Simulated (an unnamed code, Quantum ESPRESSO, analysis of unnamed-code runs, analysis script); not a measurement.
**Al_i (4-fold void) in AlP (F-43m): levels and formation energies (Quantum ESPRESSO)**

At which Fermi levels does Al_i (4-fold void) in AlP (F-43m) change its charge? Model: a cell of 54 host atoms with 1 Al put in.

Program: Quantum ESPRESSO 7.5. Level of theory: Quantum ESPRESSO plane-wave DFT, PBEsol, GBRV 1.5 PBEsol potentials. Results are calculated unless marked as measured.

### 1. The starting structure

The cell holds 55 atoms: 28 Al and 27 P. Its edges and angles: a = 11.598 Å, b = 11.598 Å, c = 11.598 Å, α = 60.0°, β = 60.0°, γ = 60.0°. It derives from AlP (space group F-43m). Nearest the centre at fractional (0.250, 0.917, 0.250): Al55 at 0.00 Å, Al21 at 2.37 Å, Al19 at 2.37 Å, Al3 at 2.37 Å, Al33 at 2.37 Å, P20 at 2.73 Å, P4 at 2.73 Å, P34 at 2.73 Å.

As a file:

```
CELL_PARAMETERS angstrom
0.00000 8.20136 8.20136
8.20136 0.00000 8.20136
8.20136 8.20136 0.00000
ATOMIC_POSITIONS crystal
Al 0.00000 0.00000 0.00000
P 0.08333 0.08333 0.08333
Al 0.00000 0.00000 0.33333
P 0.08333 0.08333 0.41667
Al 0.00000 0.00000 0.66667
P 0.08333 0.08333 0.75000
Al 0.00000 0.33333 0.00000
P 0.08333 0.41667 0.08333
Al 0.00000 0.33333 0.33333
P 0.08333 0.41667 0.41667
Al 0.00000 0.33333 0.66667
P 0.08333 0.41667 0.75000
Al 0.00000 0.66667 0.00000
P 0.08333 0.75000 0.08333
Al 0.00000 0.66667 0.33333
P 0.08333 0.75000 0.41667
Al 0.00000 0.66667 0.66667
P 0.08333 0.75000 0.75000
Al 0.33333 0.00000 0.00000
P 0.41667 0.08333 0.08333
Al 0.33333 0.00000 0.33333
P 0.41667 0.08333 0.41667
Al 0.33333 0.00000 0.66667
P 0.41667 0.08333 0.75000
Al 0.33333 0.33333 0.00000
P 0.41667 0.41667 0.08333
Al 0.33333 0.33333 0.33333
P 0.41667 0.41667 0.41667
Al 0.33333 0.33333 0.66667
P 0.41667 0.41667 0.75000
Al 0.33333 0.66667 0.00000
P 0.41667 0.75000 0.08333
Al 0.33333 0.66667 0.33333
P 0.41667 0.75000 0.41667
Al 0.33333 0.66667 0.66667
P 0.41667 0.75000 0.75000
Al 0.66667 0.00000 0.00000
P 0.75000 0.08333 0.08333
Al 0.66667 0.00000 0.33333
P 0.75000 0.08333 0.41667
Al 0.66667 0.00000 0.66667
P 0.75000 0.08333 0.75000
Al 0.66667 0.33333 0.00000
P 0.75000 0.41667 0.08333
Al 0.66667 0.33333 0.33333
P 0.75000 0.41667 0.41667
Al 0.66667 0.33333 0.66667
P 0.75000 0.41667 0.75000
Al 0.66667 0.66667 0.00000
P 0.75000 0.75000 0.08333
Al 0.66667 0.66667 0.33333
P 0.75000 0.75000 0.41667
Al 0.66667 0.66667 0.66667
P 0.75000 0.75000 0.75000
Al 0.25000 0.91667 0.25000
```

Screening for the image-charge correction: ε∞ = 8.58, ε0 = 10.80, from a response run on this crystal (DFPT, PBEsol, ph.x of Quantum ESPRESSO) at that run's own cell.

The cell's shortest repeat is 11.6 Å.

### 2. Quantum ESPRESSO: the charge states

Each charge needs its own total energy at its own relaxed structure. Quantum ESPRESSO starts from the structures that the unnamed code relaxed in the same cell. A uniform background keeps charged cells neutral.

Method: Quantum ESPRESSO plane-wave DFT, PBEsol, GBRV 1.5 PBEsol potentials. One state in full; the table below says how the others differ.

The input, pw.in:

```
&CONTROL
  calculation = 'relax'
  prefix = 'pwscf'
  outdir = './tmp'
  pseudo_dir = './pseudo'
  tprnfor = .true.
  disk_io = 'low'
  nstep = 70
  forc_conv_thr = 0.00078
  etot_conv_thr = 0.0001
/
&SYSTEM
  ibrav = 0
  nat = 55
  ntyp = 2
  ecutwfc = 40
  ecutrho = 324
  nbnd = 113
  occupations = 'fixed'
  tot_charge = 1
  nosym = .true.
/
&ELECTRONS
  conv_thr = 6d-08
  electron_maxstep = 100
  mixing_beta = 0.5
/
&IONS
  ion_dynamics = 'bfgs'
/
ATOMIC_SPECIES
Al    26.9815 al_pbesol_v1.uspp.F.UPF
P     30.9738 p_pbesol_v1.5.uspp.F.UPF
CELL_PARAMETERS angstrom
   0.0000000000    8.2013632410    8.2013632410
   8.2013632410    0.0000000000    8.2013632410
   8.2013632410    8.2013632410    0.0000000000
ATOMIC_POSITIONS crystal
Al    -0.0001600718   -0.0008203271    0.0003274585
P      0.0856332469    0.0811977453    0.0862568359
Al    -0.0226968196    0.0067750931    0.3402941528
P      0.0829084981    0.0811607365    0.4148902089
[... 11 atom lines left out ...]
P      0.0857539537    0.7524551558    0.4148450674
[... 2 atom lines left out ...]
Al     0.3398271542    0.0065371837   -0.0215761539
P      0.4145043505    0.0812091179    0.0835396751
Al     0.3385120040    0.0053849853    0.3389809586
[... 10 atom lines left out ...]
P      0.4144365139    0.7523512378    0.0863046444
Al     0.3400476808    0.6439366303    0.3403838267
P      0.4144088011    0.7497456828    0.4148304465
[... 2 atom lines left out ...]
Al     0.6668833798   -0.0003865104    0.0002680720
[... 17 atom lines left out ...]
Al     0.2480805213    0.9146584356    0.2494816823
K_POINTS crystal
1
0.25 0.25 0.25 1.0
```

The input, pp_potential.in:

```
&INPUTPP
  prefix = 'pwscf'
  outdir = './tmp'
  filplot = 'potential.dat'
  plot_num = 11
/
&PLOT
  nfile = 1
  filepp(1) = 'potential.dat'
  iflag = 3
  output_format = 6
  fileout = 'potential.cube'
/
```

Command:

```
> OMP_NUM_THREADS=1 mpirun -n 4 pw.x -in pw.in > pw.out
> OMP_NUM_THREADS=1 mpirun -n 4 pp.x -in pp_potential.in > pp_potential.out
```

Log:

```text
[shortened: banners, details of potentials and solvers, and blank lines are left out]
     bravais-lattice index     =            0
     lattice parameter (alat)  =      21.9179  a.u.
     unit-cell volume          =    7445.3435 (a.u.)^3
     number of atoms/cell      =           55
     number of atomic types    =            2
     number of electrons       =       218.00
     number of Kohn-Sham states=          113
     kinetic-energy cutoff     =      40.0000  Ry
     charge density cutoff     =     324.0000  Ry
     scf convergence threshold =      6.0E-08
     mixing beta               =       0.5000
     number of iterations used =            8  plain     mixing
     energy convergence thresh.=      1.0E-04
     force convergence thresh. =      7.8E-04
     Exchange-correlation= SLA  PW   PSX  PSC
                           (   1   4  10   8   0   0   0)
     nstep                     =           70
     crystal axes: (cart. coord. in units of alat)
               a(1) = (   0.000000   0.707107   0.707107 )
               a(2) = (   0.707107   0.000000   0.707107 )
               a(3) = (   0.707107   0.707107   0.000000 )
     PseudoPot. # 1 for Al read from file:
     al_pbesol_v1.uspp.F.UPF
     Pseudo is Ultrasoft + core correction, Zval =  3.0
[...]
PseudoPot. # 2 for P  read from file:
     p_pbesol_v1.5.uspp.F.UPF
     Pseudo is Ultrasoft + core correction, Zval =  5.0
[...]
atomic species   valence    mass     pseudopotential
     Al                3.00    26.98150     Al( 1.00)
     P                 5.00    30.97380     P ( 1.00)
     No symmetry found
     site n.     atom                  positions (alat units)
         1        Al     tau(   1) = (  -0.0003485   0.0001184  -0.0006932  )
[...]
number of k points=     1
                       cart. coord. in units 2pi/alat
        k(    1) = (   0.1767767   0.1767767   0.1767767), wk =   2.0000000
     Dense  grid:   733645 G-vectors     FFT dimensions: ( 125, 125, 125)
     Smooth grid:   254491 G-vectors     FFT dimensions: (  90,  90,  90)
     starting charge     218.9299, renormalised to     218.0000
     Self-consistent Calculation
     iteration #  1     ecut=    40.00 Ry     beta= 0.50
     total energy              =    -606.29439643 Ry
     estimated scf accuracy    <       2.62984802 Ry
     iteration #  2     ecut=    40.00 Ry     beta= 0.50
[...]
total energy              =    -606.70586801 Ry
     estimated scf accuracy    <       0.00000056 Ry
     iteration # 11     ecut=    40.00 Ry     beta= 0.50
[...]
k = 0.1768 0.1768 0.1768 ( 31782 PWs)   bands (ev):
    -6.5044  -5.8994  -5.6087  -5.4670  -5.4656  -5.3043  -5.2243  -5.2241
[...]
highest occupied, lowest unoccupied level (ev):     5.9389    7.0302
!    total energy              =    -606.70586807 Ry
     estimated scf accuracy    <       0.00000005 Ry
[...]
convergence has been achieved in  11 iterations
     Forces acting on atoms (cartesian axes, Ry/au):
     atom    1 type  1   force =     0.00015071    0.00021795    0.00003979
[...]
Total force =     0.002444     Total SCF correction =     0.000431
[...]
bfgs converged in   1 scf cycles and   0 bfgs steps
[...]
End of BFGS Geometry Optimization
     Final energy             =    -606.7058680749 Ry
[...]
ATOMIC_POSITIONS (crystal)
Al              -0.0001600718       -0.0008203271        0.0003274585
[...]
JOB DONE.
```

Elapsed: 59 s, on 4 MPI ranks of AMD EPYC 9R14 (Zen 4), shared host; peak memory 3.8 GiB; 3.9 min of CPU time.

The runs, on 4 MPI ranks of AMD EPYC 9R14 (Zen 4), shared host:

| charge | moment held (μB) | k-points | occupations | outcome | force calls | largest force component (eV/Å) | time |
| --- | --- | --- | --- | --- | --- | --- | --- |
| +1 | no spin | one point at (¼, ¼, ¼) | fixed | converged | 1 | 0.015 | 59 s |
| +1 | no spin | 2×2×2 shifted by half a step | fixed | converged | 1 | 0.21 | 2.7 min |
| +3 | no spin | one point at (¼, ¼, ¼) | fixed | converged | 3 | 0.015 | 2.2 min |
| +3 | no spin | 2×2×2 shifted by half a step | fixed | converged | 1 | 0.17 | 3 min |
| +2 | 1 | one point at (¼, ¼, ¼) | fixed | converged | 2 | 0.015 | 2.5 min |
| +2 | 1 | 2×2×2 shifted by half a step | fixed | converged | 1 | 0.19 | 5.7 min |
| 0 | 1 | one point at (¼, ¼, ¼) | fixed | converged | 1 | 0.017 | 2 min |
| 0 | 1 | 2×2×2 shifted by half a step | fixed | converged | 1 | 0.19 | 5.8 min |

### 3. Corrections and levels

A charged cell interacts with its periodic copies and the background. The energy of a point charge, screened by the host's static dielectric constant, removes the leading part. The potential at far atoms (Gaussian weight of 0.7 Å), less the host's and less the model's, gives a shift, which enters times the charge.

The host is the defect-free supercell at the same k-points; band edges come from the unit cell, dense mesh. Chemical potentials: Al (fcc) and P (black phosphorus), in the same program.

Quantum ESPRESSO, by state, in eV:

| charge | moment (μB) | energy over the host, electrons at the valence top | point-charge term | shift at far sites | its spread | correction |
| --- | --- | --- | --- | --- | --- | --- |
| +1 | 0 | -89.213 | 0.186 | 0.129 | 0.032 | 0.315 |
| +3 | 0 | -91.405 | 1.677 | 0.082 | 0.034 | 1.923 |
| +2 | 1 | -90.386 | 0.745 | 0.105 | 0.032 | 0.954 |
| 0 | 1 | -87.174 | 0.000 | 0.181 | 0.041 | 0.000 |

Potentials at atomic sites for charge +1, some of the atoms:

| atom | distance from the model charge, at the starting site (Å) | potential less the host's (eV) | point-charge model (eV) |
| --- | --- | --- | --- |
| Al21 | 2.521 | -0.183 | -0.172 |
| Al33 | 2.583 | -0.231 | -0.161 |
| P16 | 2.694 | -0.113 | -0.140 |
| P4 | 2.702 | -0.058 | -0.139 |
| Al51 | 4.535 | 0.202 | 0.028 |
| Al1 | 4.536 | 0.196 | 0.028 |
| Al15 | 4.538 | 0.194 | 0.028 |
| Al17 | 4.547 | 0.199 | 0.028 |
| P18 | 4.737 | 0.236 | 0.034 |
| P24 | 4.863 | -0.017 | 0.038 |
| Al29 | 5.944 | 0.135 | 0.052 |
| Al27 | 5.945 | 0.139 | 0.052 |
| P36 | 6.108 | 0.191 | 0.059 |
| P38 | 6.109 | 0.191 | 0.059 |
| P54 | 6.112 | 0.188 | 0.059 |
| P42 | 6.118 | 0.180 | 0.059 |
| Al13 | 7.098 | 0.272 | 0.065 |
| Al43 | 7.102 | 0.245 | 0.077 |

Levels between the charges obtained, the lowest state of each, in eV from the valence top:

| level | corrected | uncorrected |
| --- | --- | --- |
| (+3/+2) | 0.051 | 1.020 |
| (+2/+1) | 0.533 | 1.172 |
| (+1/0) | 1.724 | 2.039 |

Limit set by the element alone; other compounds of these elements are not counted. Chemical potentials from the elements' reference states: Al 0.00 eV, P -1.14 eV. Formation energies (Al-rich), with the Fermi level at the valence top and at the conduction bottom (gap 1.45 eV):

| charge | at valence top (eV) | at conduction bottom (eV) | correction included (eV) |
| --- | --- | --- | --- |
| +3 | 1.20 | 5.55 | 1.92 |
| +2 | 1.25 | 4.15 | 0.95 |
| +1 | 1.78 | 3.23 | 0.31 |
| 0 | 3.51 | 3.51 | 0.00 |

| Fermi level (eV) | lowest formation energy (eV) |
| --- | --- |
| 0.00 | 1.20 |
| 0.13 | 1.51 |
| 0.26 | 1.78 |
| 0.40 | 2.04 |
| 0.53 | 2.30 |
| 0.66 | 2.44 |
| 0.79 | 2.57 |
| 0.92 | 2.70 |
| 1.05 | 2.84 |
| 1.19 | 2.97 |
| 1.32 | 3.10 |
| 1.45 | 3.23 |

Limit set by the element alone; other compounds of these elements are not counted. Chemical potentials from the elements' reference states: P 0.00 eV, Al -1.14 eV. Formation energies (P-rich), with the Fermi level at the valence top and at the conduction bottom (gap 1.45 eV):

| charge | at valence top (eV) | at conduction bottom (eV) | correction included (eV) |
| --- | --- | --- | --- |
| +3 | 2.34 | 6.69 | 1.92 |
| +2 | 2.39 | 5.29 | 0.95 |
| +1 | 2.92 | 4.37 | 0.31 |
| 0 | 4.65 | 4.65 | 0.00 |

| Fermi level (eV) | lowest formation energy (eV) |
| --- | --- |
| 0.00 | 2.34 |
| 0.13 | 2.65 |
| 0.26 | 2.92 |
| 0.40 | 3.18 |
| 0.53 | 3.44 |
| 0.66 | 3.58 |
| 0.79 | 3.71 |
| 0.92 | 3.85 |
| 1.05 | 3.98 |
| 1.19 | 4.11 |
| 1.32 | 4.24 |
| 1.45 | 4.37 |

### 4. What came out

```json
{
 "gap of the host": "1.45 eV",
 "level (plus 2/plus 1)": "0.53 eV above the valence top",
 "formation energy at charge plus 3, Fermi level at the valence top, the exchanged atoms from their elements": "1.20 eV",
 "formation energy at charge plus 2, Fermi level at the valence top, the exchanged atoms from their elements": "1.25 eV",
 "formation energy at charge plus 1, Fermi level at the valence top, the exchanged atoms from their elements": "1.78 eV"
}
```

What this shows: With Quantum ESPRESSO, Al_i (4-fold void) has (+2/+1) at 0.53 eV above the valence top and, in doubt (see the remarks), (+3/+2) at 0.05 eV, in a gap of 1.45 eV (charges 0 to +3 were run). The largest correction, 1.923 eV at charge +3, is 1.677 eV from the point charge and 0.246 eV from the shift. Of the steps between neighbouring charges, (+1/0) (1.72 eV) lies outside the gap. Where such a step puts a carrier into a host band, it costs more at these k-points than at the band edge (no band-filling term is applied), and its value means little; where the carrier stays bound, the too small gap or a large relaxation puts the step outside. (+3/+2) lies within 0.15 eV of a band edge, inside the error of the method. At charge 0 the highest filled level, taken at these k-points, reaches the height of the host's conduction bottom or passes it, so a bound state there is at best a resonance with the band. The potential shift scatters over the far sites; times the charge that is up to 0.10 eV, a measure of how far the corrections hold. At the relaxations' single k-point the defect-free supercell missed the unit cell's energy by 0.09 eV an atom, so the energies were taken again on a 2×2×2 mesh, where forces reach 0.21 eV/Å: the structures are not quite minima there. Keep in mind: PBEsol makes the gap too small and tends to spread out bound carriers; force components of up to 0.21 eV/Å remain in a run at the final settings.

[Logs are printed without paths, hosts, clocks, repeated set-up lines and the standing remarks that a program may print on its own settings, such as how far it seeks lower states.]

[Hosts, paths, dates, database ids (printed as entryN), source tags and the programs' standing remarks are cut or masked in the printed files.]

[Where a table of states has a column of steps, it counts the stored structures, which are thinned; the runs took as many ionic steps or more.]

[For some hosts the program warned that the k-mesh of the response run may be too coarse for force constants and the static dielectric constant; such warnings are not shown here.]
